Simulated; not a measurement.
**In2Te5 (layers cut from the bulk crystal): the gap up the ladder of methods**

Aim: the gap of In2Te5 (layers cut from the bulk crystal) at several levels of theory on one structure, with the time that each takes.

Calculated with an electronic-structure code; density functionals, hybrids and G0W0, plane waves, PAW.

Report form: the programs' logs are mostly left out.

**1. The structure**

The cell holds 7 atoms: 5 Te and 2 In. Its edges and angles: a = 4.229 Å, b = 8.282 Å, c = 31.500 Å, α = 90.0°, β = 90.0°, γ = 75.6°. It derives from In2Te5. Vacuum lies along c.

The structure was relaxed with PBEsol-D3(BJ). At the settings of the band run the largest force is still 0.07 eV/Å. The runs that relaxed it are not among those shown. Spin-orbit coupling is left out unless a step names it. The Coulomb interaction is cut off across the vacuum.

**2. PBEsol on the 6×2×1 mesh**

Levels along a band path, at the cheap level, show where the edges lie and whether the meshes to come will hold them.

This step: DFT, PBEsol, plane waves, PAW; PAW set soft_1.

Contents of input.yaml:

```yaml
crystal:
  lattice:
    - [4.228487683, -0.0116396108, 0.0]
    - [2.0885094771, 8.0144874126, 0.0]
    - [0.0, 0.0, 31.5]
  atoms:
    - { symbol: Te, position: [0.7840247173, 0.4488648215, 0.4339600375] }
    - { symbol: Te, position: [0.0182698143, 0.9879904907, 0.4453697112] }
    - { symbol: In, position: [0.6253592229, 0.7675202704, 0.4641463237] }
    - { symbol: Te, position: [0.31490829, 0.3883867409, 0.4999985192] }
    - { symbol: In, position: [0.0046794644, 0.0093588637, 0.535814166] }
    - { symbol: Te, position: [0.6116453762, 0.7889277517, 0.5545930285] }
    - { symbol: Te, position: [0.8456464348, 0.3279362512, 0.5660399625] }
  periodic: [true, true, false]
kpoints:
  mp_grid: { grid: [6, 2, 1] }
  band_path:
    path: [[0, 0, 0], [0.5, 0, 0], [0.5, 0.5, 0], [0, 0.5, 0], [0, 0, 0]]
    npoints: 10
hamiltonian:
  xc: pbesol
  pseudopotentials: { kind: paw, paw: { folder: soft_1 }, xc_functional: pbe }
scf:
  occupations: { method: fermi_dirac, width: 0.02 }
  n_extra_bands: 6
output:
  eigenvalues: true
  forces: true
  stress: true
  write_density: true
  write_potential: true
  elf: true
  volumetric_format: npy
```

Run with:

```sh
$ dft run input.yaml --threads 8 --pin off --max-ram 17510MiB --backend cpu --events-out ev --progress --plain --runs-dir out
```

Run time: 29 s. Hardware: 8 threads of Arm Neoverse V1, shared host; peak memory 3.7 GiB; 3.6 min of CPU time.

Numbers from this step:

```
filled bands                    : 53
gap                             : 1.071 eV
valence top at                  : Y
conduction bottom at            : Γ
least direct gap                : 1.335 eV
cell height                     : 31.50 Å
thickness between outer atoms   : 4.161 Å
ionisation potential (top face) : 4.933 eV
electron affinity (top face)    : 3.862 eV
```

The gap is indirect, with the least direct gap 0.26 eV higher.

**3. PBEsol+SOC on the 6×2×1 mesh**

The many-body steps leave out spin-orbit coupling, so its effect is taken from a two-component run, with twice the bands.

This step: DFT, PBEsol with spin-orbit coupling, plane waves, PAW; PAW set soft_1.

Edit input.yaml of step 2 so:

```diff
@@ -17,10 +17,13 @@
   band_path:
-    path: [[0, 0, 0], [0.5, 0, 0], [0.5, 0.5, 0], [0, 0.5, 0], [0, 0, 0]]
-    npoints: 10
+    path: [[0.0, 0.0, 0.0], [0.5, 0.0, 0.0], [0.5, 0.5, 0.0], [0.0, 0.5, 0.0]]
+    npoints: 1
 hamiltonian:
   xc: pbesol
-  pseudopotentials: { kind: paw, paw: { folder: soft_1 }, xc_functional: pbe }
+  pseudopotentials: { kind: paw_fr, paw: { folder: soft_1 }, xc_functional: pbe }
 scf:
   occupations: { method: fermi_dirac, width: 0.02 }
-  n_extra_bands: 6
+  n_extra_bands: 12
+magnetization:
+  noncollinear: true
+  spin_orbit: true
 output:
@@ -29,5 +32 @@
   stress: true
-  write_density: true
-  write_potential: true
-  elf: true
-  volumetric_format: npy
```

Wall time 2 min (8 threads); peak memory 12 GiB; 15 min of CPU time.

This step gave:

- gap: 1.019 eV
- valence top at: Y
- conduction bottom at: Γ
- least direct gap: 1.211 eV
- cell height: 31.50 Å
- thickness between outer atoms: 4.161 Å
- ionisation potential (top face): 4.897 eV
- electron affinity (top face): 3.878 eV

The gap stands −0.05 eV against PBEsol.

**4. HSE06 on the 4×2×1 mesh**

HSE06 mixes in a quarter of exact exchange at short range. Exchange couples all pairs of k points, which makes a full band path dear, so levels are read on the mesh and at chosen points.

This step: DFT, HSE06, plane waves, PAW; PAW set soft_1.

Edit input.yaml of step 3 so:

```diff
@@ -15,3 +15,3 @@
 kpoints:
-  mp_grid: { grid: [6, 2, 1] }
+  mp_grid: { grid: [4, 2, 1] }
   band_path:
@@ -20,13 +20,12 @@
 hamiltonian:
-  xc: pbesol
-  pseudopotentials: { kind: paw_fr, paw: { folder: soft_1 }, xc_functional: pbe }
+  xc: hse06
+  pseudopotentials: { kind: paw, paw: { folder: soft_1 } }
 scf:
-  occupations: { method: fermi_dirac, width: 0.02 }
-  n_extra_bands: 12
-magnetization:
-  noncollinear: true
-  spin_orbit: true
+  occupations: { method: fixed }
+  n_extra_bands: 6
 output:
   eigenvalues: true
-  forces: true
-  stress: true
+  write_density: true
+  write_potential: true
+  elf: true
+  volumetric_format: npy
```

It took 4.2 min on 8 threads; peak memory 3.4 GiB.

This step gave:

```yaml
gap: 1.777 eV
valence_top_at: Y
conduction_bottom_at: Γ
least_direct_gap: 1.966 eV
ionisation_potential_top_face: 5.408 eV
electron_affinity_top_face: 3.631 eV
```

The gap stands +0.71 eV against PBEsol.

**5. G0W0@PBEsol, 4×2×1 mesh, 857 empty bands, screening to 50 eV, PAW set soft_1 files**

G0W0 replaces the xc potential by the self-energy, built once from these orbitals. Only a window of levels is corrected, while the sums run over the empty bands that the input names. This step takes PAW set soft_1 files.

This step: G0W0 on PBEsol, plane waves, PAW; PAW set soft_1.

Edit input.yaml of step 4 so:

```diff
@@ -16,16 +16,13 @@
   mp_grid: { grid: [4, 2, 1] }
-  band_path:
-    path: [[0.0, 0.0, 0.0], [0.5, 0.0, 0.0], [0.5, 0.5, 0.0], [0.0, 0.5, 0.0]]
-    npoints: 1
 hamiltonian:
-  xc: hse06
-  pseudopotentials: { kind: paw, paw: { folder: soft_1 } }
+  xc: pbesol
+  pseudopotentials: { kind: paw, paw: { folder: soft_1 }, xc_functional: pbe }
 scf:
   occupations: { method: fixed }
-  n_extra_bands: 6
-output:
-  eigenvalues: true
-  write_density: true
-  write_potential: true
-  elf: true
-  volumetric_format: npy
+  convergence: { dr2_threshold: 1.0e-10 }
+gw:
+  n_empty_bands: 857
+  ecut_chi: 50.0
+  qp_bands: [v2, c2]
+  qp_kpoints: band_edges
+  screening: { model: contour_deformation }
```

Run time: 14 min. Hardware: 8 threads; peak memory 12 GiB; 1.6 h of CPU time.

Numbers from this step:

| Quantity | Value |
| --- | --- |
| bands summed | 910 |
| plane waves in the screening matrix | 875 |
| G0W0 gap on the mesh | 1.873 eV |
| k of the valence top | 0, -0.5, 0 |
| k of the conduction bottom | 0, 0, 0 |
| starting gap on the mesh | 1.075 eV |
| least direct G0W0 gap on the computed points | 2.099 eV |

The gap on the mesh goes from 1.07 eV to 1.87 eV, a correction of +0.80 eV. Between the two edge states, bare exchange in place of the xc potential would open the gap by 5.07 eV, and correlation takes back 4.27 eV.

**6. The ladder**

Times are wall times on 8 threads of Arm Neoverse V1, shared host, good to a factor of about two. G0W0 rows are gaps on the mesh, lowered by the amount that the mesh misses the start's edges, a rough step that assumes the same correction there, and left as they are where G0W0 moved an edge. Each GW time includes its own self-consistent start, and the row with a band path holds that path's cost.

```tsv
level	mesh	empty bands, cutoff	gap (eV)	least direct gap (eV)	time
PBEsol	6×2×1	-	1.07	1.33	29 s
PBEsol+SOC	6×2×1	-	1.02	1.21	2 min
HSE06	4×2×1	-	1.78	1.97	4.2 min
G0W0@PBEsol	4×2×1	857, 50 eV	1.87	-	14 min
```

**7. What came out**

| Item | Value |
| --- | --- |
| PBEsol | 1.07 eV |
| PBEsol+SOC | 1.02 eV |
| HSE06 | 1.78 eV |
| G0W0@PBEsol | 1.87 eV (910 bands) |
| how G0W0 is read | gap on the mesh, lowered by the amount that the mesh misses the start's edges, a rough step that assumes the same correction there |
| known limits | not at the basis limit; coarse mesh for a sheet; no spin-orbit coupling |

The lowest rung within 0.25 eV of G0W0@PBEsol is HSE06 (1.78 eV). Of the functionals, HSE06 lies nearest G0W0@PBEsol (−0.10 eV), at 0.30 times its time. Spin-orbit coupling changes the PBEsol gap by −0.05 eV; only rows marked SOC hold it. Bands and cutoff are finite, so the gap is not at the basis limit. The miss can reach some tenths of an eV and take either sign; the mesh is an error of its own. The mesh in the plane is coarse for a sheet; gap and any exciton binding can still move on denser ones.

[Paths, hosts, dates, memory and timing lines, banners, echoed tables and standing remarks are left out of the program output.]

[Logs are printed without paths, hosts, clocks, repeated set-up lines and the standing remarks that a program may print on its own settings, such as how far it seeks lower states.]

[Runs of the session that timed out or met a known fault of the program may be left out.]

[Cells called generated may have been cut or substituted from an entry of the Crystallography Open Database or the Materials Project.]

[Hosts, paths, dates, database ids (printed as entryN), source tags and the programs' standing remarks are cut or masked in the printed files.]
